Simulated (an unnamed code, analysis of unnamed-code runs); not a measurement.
# H_F in NaF (Fm-3m): charge-transition levels and formation energies

Charge states of H_F in NaF (Fm-3m), set against the band edges. Model: a cell of 64 host atoms with 1 F taken out and 1 H put in.

Program: the unnamed code. Level of theory: place-levels on PBEsol runs: charge-transition levels and formation energies with image-charge correction and potential alignment at the atomic sites. Results are calculated unless marked as measured.

## Step 1: The starting structure

The cell holds 64 atoms: 32 Na, 31 F and 1 H. Its edges and angles: a = 9.260 Å, b = 9.260 Å, c = 9.260 Å, α = 90.0°, β = 90.0°, γ = 90.0°. It derives from NaF (space group Fm-3m). Nearest the centre at fractional (0.250, 0.500, 0.500): H31 at 0.00 Å, Na12 at 2.31 Å, Na19 at 2.31 Å, Na25 at 2.31 Å, Na57 at 2.31 Å, Na28 at 2.32 Å, Na27 at 2.32 Å, F14 at 3.27 Å.

Structure file:

```xyz
64
Lattice="9.2600 0.0000 0.0000 0.0000 9.2600 0.0000 0.0000 0.0000 9.2600" Properties=species:S:1:pos:R:3 pbc="T T T"
Na    0.0000    0.0000    0.0000
Na    0.0000    2.3150    2.3150
Na    2.3150    0.0000    2.3150
Na    2.3150    2.3150    0.0000
F     0.0000    0.0000    2.3150
F     0.0000    2.3150    0.0000
F     2.3150    0.0000    0.0000
F     2.3150    2.3150    2.3150
Na    0.0000    0.0000    4.6300
Na    0.0000    2.3150    6.9450
Na    2.3150    0.0000    6.9450
Na    2.3150    2.3150    4.6300
F     0.0000    0.0000    6.9450
F     0.0000    2.3150    4.6300
F     2.3150    0.0000    4.6300
F     2.3150    2.3150    6.9450
Na    0.0000    4.6300    0.0000
Na    0.0000    6.9450    2.3150
Na    2.3150    4.6300    2.3150
Na    2.3150    6.9450    0.0000
F     0.0000    4.6300    2.3150
F     0.0000    6.9450    0.0000
F     2.3150    4.6300    0.0000
F     2.3150    6.9450    2.3150
Na    0.0000    4.6300    4.6300
Na    0.0000    6.9450    6.9450
Na    2.3150    4.6300    6.9450
Na    2.3150    6.9450    4.6300
F     0.0000    4.6300    6.9450
F     0.0000    6.9450    4.6300
H     2.3150    4.6300    4.6300
F     2.3150    6.9450    6.9450
Na    4.6300    0.0000    0.0000
Na    4.6300    2.3150    2.3150
Na    6.9450    0.0000    2.3150
Na    6.9450    2.3150    0.0000
F     4.6300    0.0000    2.3150
F     4.6300    2.3150    0.0000
F     6.9450    0.0000    0.0000
F     6.9450    2.3150    2.3150
Na    4.6300    0.0000    4.6300
Na    4.6300    2.3150    6.9450
Na    6.9450    0.0000    6.9450
Na    6.9450    2.3150    4.6300
F     4.6300    0.0000    6.9450
F     4.6300    2.3150    4.6300
F     6.9450    0.0000    4.6300
F     6.9450    2.3150    6.9450
Na    4.6300    4.6300    0.0000
Na    4.6300    6.9450    2.3150
Na    6.9450    4.6300    2.3150
Na    6.9450    6.9450    0.0000
F     4.6300    4.6300    2.3150
F     4.6300    6.9450    0.0000
F     6.9450    4.6300    0.0000
F     6.9450    6.9450    2.3150
Na    4.6300    4.6300    4.6300
Na    4.6300    6.9450    6.9450
Na    6.9450    4.6300    6.9450
Na    6.9450    6.9450    4.6300
F     4.6300    4.6300    6.9450
F     4.6300    6.9450    4.6300
F     6.9450    4.6300    4.6300
F     6.9450    6.9450    6.9450
```

The host's dielectric constants go in as inputs: 1.89 for the electrons alone, 5.31 with the ions, computed on the host (DFPT, PBEsol).

The cell's shortest repeat is 9.3 Å.

## Step 2: What was run first

Levels follow from differences of total energies between charge states, each relaxed by itself.

Random displacements of about 0.05 Å break the site symmetry at the start, so that the relaxation can reach a distorted minimum if there is one. Forces are taken at the zone centre alone. The cell holds 1 electron more than the neutral one, with a uniform background that keeps it neutral on the whole. The electron count is odd, so at least one spin is unpaired; this run locks the moment at 1 μB.

The sampling was tested on the host first: at the k-points planned (1x1x1 Gamma-centred) its energy lies 0.001 eV an atom from the dense-mesh value, under the bound of 0.02 eV set for this test; that bounds the host's error, not the defect's.

One of the inputs; charge, spin and start change from state to state.

Contents of qm1_M1.relax_smeared/input.yaml:

```yaml
crystal:
  lattice:
    - [4.63, 0.0, 0.0]
    - [0.0, 4.63, 0.0]
    - [0.0, 0.0, 4.63]
  atoms:
    - { symbol: Na, position: [0.0, 0.0, 0.0] }
    - { symbol: Na, position: [0.0, 0.5, 0.5] }
    - { symbol: Na, position: [0.5, 0.0, 0.5] }
    - { symbol: Na, position: [0.5, 0.5, 0.0] }
    - { symbol: F, position: [0.0, 0.0, 0.5] }
    - { symbol: F, position: [0.0, 0.5, 0.0] }
    - { symbol: F, position: [0.5, 0.0, 0.0] }
    - { symbol: F, position: [0.5, 0.5, 0.5] }
  supercell: [2, 2, 2]
  defects: [{ substitution: { at: 30, symbol: H } }]
total_charge: -1
basis:
  ecutwfc: 420
  xc_grid: 2
hamiltonian:
  xc: pbesol
kpoints:
  mp_grid: { grid: [1, 1, 1] }
magnetization:
  spin_polarized: true
  initial_magnetization: 1
  spin_locking: { lock_magnetization: hard }
scf:
  occupations: { method: fermi_dirac, width: 0.01 }
  max_iter: 80
output:
  forces: true
  charged_corrections: { epsilon: 1.89, static_epsilon: 5.31 }
relax:
  f_tol: 0.01
  max_steps: 80
  random_displacement: { amplitude: 0.05, seed: 7074 }
checkpoint:
  write: "../qm1_M1.relax_smeared.run"
  compress: false
  write_wavefunctions: true
  write_every: 100000
```

Launch:

```bash
$ dft run input.yaml --threads 8 --pin off --max-ram 14131MiB --backend cpu --events-out ev --progress --plain --runs-dir out
```

The run of this state that the levels use, under PBEsol:

Contents of qm1_M1.point/input.yaml:

```yaml
crystal:
  checkpoint: "../qm1_M1.relax_smeared.run"
  host: checkpoint
total_charge: -1
basis:
  ecutwfc: 420
  xc_grid: 2
hamiltonian:
  xc: pbesol
kpoints:
  mp_grid: { grid: [1, 1, 1] }
magnetization:
  spin_polarized: true
  initial_magnetization: 1
  spin_locking: { lock_magnetization: hard }
scf:
  occupations: { method: fermi_dirac, width: 0.01 }
  max_iter: 80
output:
  forces: true
  eigenvalues: true
  charged_corrections:
    epsilon: 1.89
    static_epsilon: 5.31
    defect_position: [0.25, 0.5, 0.5]
  eigenstates: { localisation: true }
  populations: true
  efg: {}
  band_densities: [{ bands: [v1, v1] }, { bands: [c1, c1] }]
  write_density: true
  write_potential: true
  volumetric_format: npy
checkpoint:
  read: "../qm1_M1.relax_smeared.run"
  write: "../qm1_M1.point.run"
  compress: false
  write_wavefunctions: false
  write_every: 100000
```

Relaxations under PBEsol at the zone centre alone; times on 8 threads of Arm Neoverse V2, shared host:

```
charge  moment (μB)  occupations    outcome  steps  largest displacement against the far atoms (Å)   time
     0            0  fermi-dirac  converged      4                                            0.02  9.1 s
    −1            1  fermi-dirac  converged      4                                            0.02   18 s
```

Single points under PBEsol at the zone centre alone; times on 8 threads of Arm Neoverse V2, shared host:

```
charge  moment (μB)  occupations    outcome   time
     0            0  fermi-dirac  converged  2.2 s
    −1            1  fermi-dirac  converged  6.9 s
```

Distances (Å) from H31 to the nearest atoms after relaxation with PBEsol:

```
charge  moment (μB)       1.       2.       3.       4.       5.       6.
    −1            1  Na 2.33  Na 2.33  Na 2.33  Na 2.34  Na 2.34  Na 2.34
     0            0  Na 2.33  Na 2.34  Na 2.34  Na 2.34  Na 2.34  Na 2.34
```

## Step 3: Placing the levels, PBEsol

A charged cell interacts with its images and the background, and its potential has another zero than the host's. place-levels removes the first by a point-charge model, screened by the static dielectric constant since the ions have relaxed around the charge, and the second by comparing potentials at atoms far from the defect.

The host is a run of the defect-free crystal in the same cutoffs, grids and k-points, so that basis and sampling errors cancel in part in the differences. The host is run in a cell of 8 atoms on a matching mesh. Its band edges are searched through the zone by a band path, so the gap is smaller than, or equal to, that on the mesh. Chemical potentials are energies per atom of F (F2 molecule) and H (H2 molecule), run with the same functional and cutoff.

Contents of levels.point.yaml:

```yaml
host:
  run: host.point.run
states: [q0.point.run, qm1_M1.point.run]
geometry_from:
  q0.point.run: q0.relax_smeared.run
  qm1_M1.point.run: qm1_M1.relax_smeared.run
chemical_potentials:
  F:
    energy: -797.642924
    dataset: <sha256 of the dataset>
  H:
    energy: -15.609288
    dataset: "<sha256 of the dataset>"
epsilon: 1.89
static_epsilon: 5.31
vertical:
  - { from: qm1_M1.point.run, to: qm1_M1.point_neutral.run }
```

Launch:

```bash
$ dft place-levels levels.point.yaml -- --threads 8 --pin off --max-ram 14131MiB
```

Numbers of over 12 decimals in the logs are rounded to 6 here.

The log of the run:

```text
[... repeated set-up lines and file paths are left out, and long positions are rounded to six places ...]
(0/-1) 6.262 eV above the valence edge (+6.614 eV without the band-filling correction), in the conduction band
formation energy of charge 0: +4.968 eV with the Fermi level at the valence edge
formation energy of charge -1: +11.229 eV with the Fermi level at the valence edge
vertical -1 to 0: no energy, since no alignment is typed
  the change from vertical[0].from (qm1_M1.point.run) to vertical[0].to (qm1_M1.point_neutral.run): by its potential at epsilon 1.89 it stands at 0.749 0.001 0.999, with an rms radius of about 5.7 Å (3.3 3.3 3.3 Å across the planes of the cell's vectors); [...]
  edges by pbesol, gap 6.193 eV; the host is sampled to repeats of 9.26 Å
  the defect's cells are sampled to repeats of 9.26 Å, like sampling
  charge 0: +0.000 eV for its dipole among its images, +0.000 omitted
  charge -1: -72130.8554 eV with its correction of +0.367 eV, at epsilon 5.31, aligned at sites: +0.0487 eV, mean over 37 atomic sites at or beyond 4.63 Å from the defect at [0.2500, 0.5000, 0.5000], with +0.000000 for the charge's moments and without [...]
  of states[0] (q0.point.run): its only k-point is the zone centre, where a defect's energies can be off by tenths of an eV or more: see "From the zone centre to a mesh" in the quickstart
  of states[1] (qm1_M1.point.run): it parts from the run at its places by a charge that spreads by about 3.3 Å along one vector (1.6 Å or more is wide), by its potential at epsilon 1.89, taken for that of held ions (one typed too small widens it), where the [...]
  of vertical[0].from (qm1_M1.point.run): its only k-point is the zone centre, where a defect's energies can be off by tenths of an eV or more: see "From the zone centre to a mesh" in the quickstart; stability_check_not_made; [...]
  of vertical[0].to (qm1_M1.point_neutral.run): its only k-point is the zone centre, where a defect's energies can be off by tenths of an eV or more: see "From the zone centre to a mesh" in the quickstart
```

Elapsed: 0.18 s, on 8 threads of Arm Neoverse V2, shared host.

Levels between the charges placed, in eV above the valence top:

```
        gap (eV)  (0/−1)
PBEsol      6.19    6.26
```

Corrections by state:

```
charge  moment (μB)  image terms and alignment (eV)  band filling (eV)  ε used  over the lowest of its charge, as the program ranks them, band filling apart (eV)
     0          0.0                           0.000                  -       -                                                                              0.000
    −1          1.0                           0.367             -0.353    5.31                                                                              0.000
```

The charged structures listed were also run neutral, and place-levels reads from each pair, by the potential or the spins, how wide the charge is by which they differ; that can be the carrier of either run.

```
charge  rms radius (Å)  spread where it is widest against the cell (Å)  wide from (Å)  reading
    −1             5.7                                            3.27           1.60     wide
```

The neutral runs of these pairs need not share the spin of the lowest neutral state, and very wide values only mean spread over the cell.

From the program's caveats on the states, each cut to its opening words:

- charge 0, −1 (1 μB): its only k-point is the zone centre, where a defect's energies can be off by tenths of an eV or more
- charge −1 (1 μB): it parts from the run at its places by a charge that spreads by about 3.3 Å along one vector (1.6 Å or more is wide), by its potential at epsilon 1.89, taken [...]
- charge −1 (1 μB): a band-filling correction moves a carrier to the host's band edge, which changes its energy by -0.353 eV
- charge −1 (1 μB): its alignment with the host at atomic sites is doubtful: the mean over the far sites moves by -0.0892 eV from their farther parts to their nearer, more than [...]
- charge −1 (1 μB): flagged: stability check not made

The host's formation energy from the elements is -2.706 eV per atom; it sets how far the chemical potentials can move.

Formation energies (eV), F-rich (Δμ(F) = 0.00 eV, Δμ(Na) = -5.41 eV, Δμ(H) = 0.00 eV):

```
charge  Fermi level at the valence top  at the conduction bottom
     0                            4.97                      4.97
    −1                           11.23                      5.04
```

Formation energies (eV), Na-rich (Δμ(Na) = 0.00 eV, Δμ(F) = -5.41 eV, Δμ(H) = 0.00 eV):

```
charge  Fermi level at the valence top  at the conduction bottom
     0                           -0.44                     -0.44
    −1                            5.82                     -0.37
```

## Step 4: Outcome

```json
{"gap of the host": "6.19 eV (PBEsol)", "level (0/minus 1)": "6.26 eV above the valence top, past the conduction bottom (6.61 eV above the valence top without the band-filling term)", "lowest of the charges placed, just above the valence top (0.02 eV)": "0", "lowest of the charges placed, just below the conduction bottom (0.02 eV)": "0", "lowest formation energy at mid-gap of the charges run, F-rich": "4.97 eV", "lowest formation energy at mid-gap of the charges run, Na-rich": "-0.44 eV"}
```

Of the charges placed (−1 and 0), 0 is the lowest from 0.02 eV above the valence top to 0.02 eV below the conduction bottom, a gap of 6.19 eV. Charges above 0 were not placed, so these runs say nothing of levels that involve them. States placed: 0 at 0 μB; −1 at 1 μB. Other spin states or structures, where not listed, weren't placed. The program finds carriers beyond a band edge of the host and adds a band-filling term at charge −1 (-0.35 eV); steps to such a charge show no bound level, and a defect level inside a band would be read the same way. H is taken at its element; compounds, which aren't counted here, bound the chemical potentials and would shift these formation energies. The lowest formation energy (Na-rich) is negative across the gap, so the defect would form by itself: these chemical potentials lie beyond what competing compounds allow, or the host is unstable against it. The program doubts the alignment of potentials for at least one state, a sign that the cell is small. Limits: sampling at the zone centre alone can move energies of charged and open-shell states by tenths of an eV or more in cells of this size; PBEsol makes the gap too small and tends to spread out bound carriers; where a gas molecule sets a chemical potential or the host's formation energy, its binding is uncorrected.

[Logs are printed without paths, hosts, clocks, repeated set-up lines and the standing remarks that a program may print on its own settings, such as how far it seeks lower states.]

[Hosts, paths, dates, database ids (printed as entryN), source tags and the programs' standing remarks are cut or masked in the printed files.]

[Where a table of states has a column of steps, it counts the stored structures, which are thinned; the runs took as many ionic steps or more.]

[A defect's name tells the site on which it was built; relaxed atoms can leave that site.]

[For some hosts the program warned that the k-mesh of the response run may be too coarse for force constants and the static dielectric constant; such warnings are not shown here.]
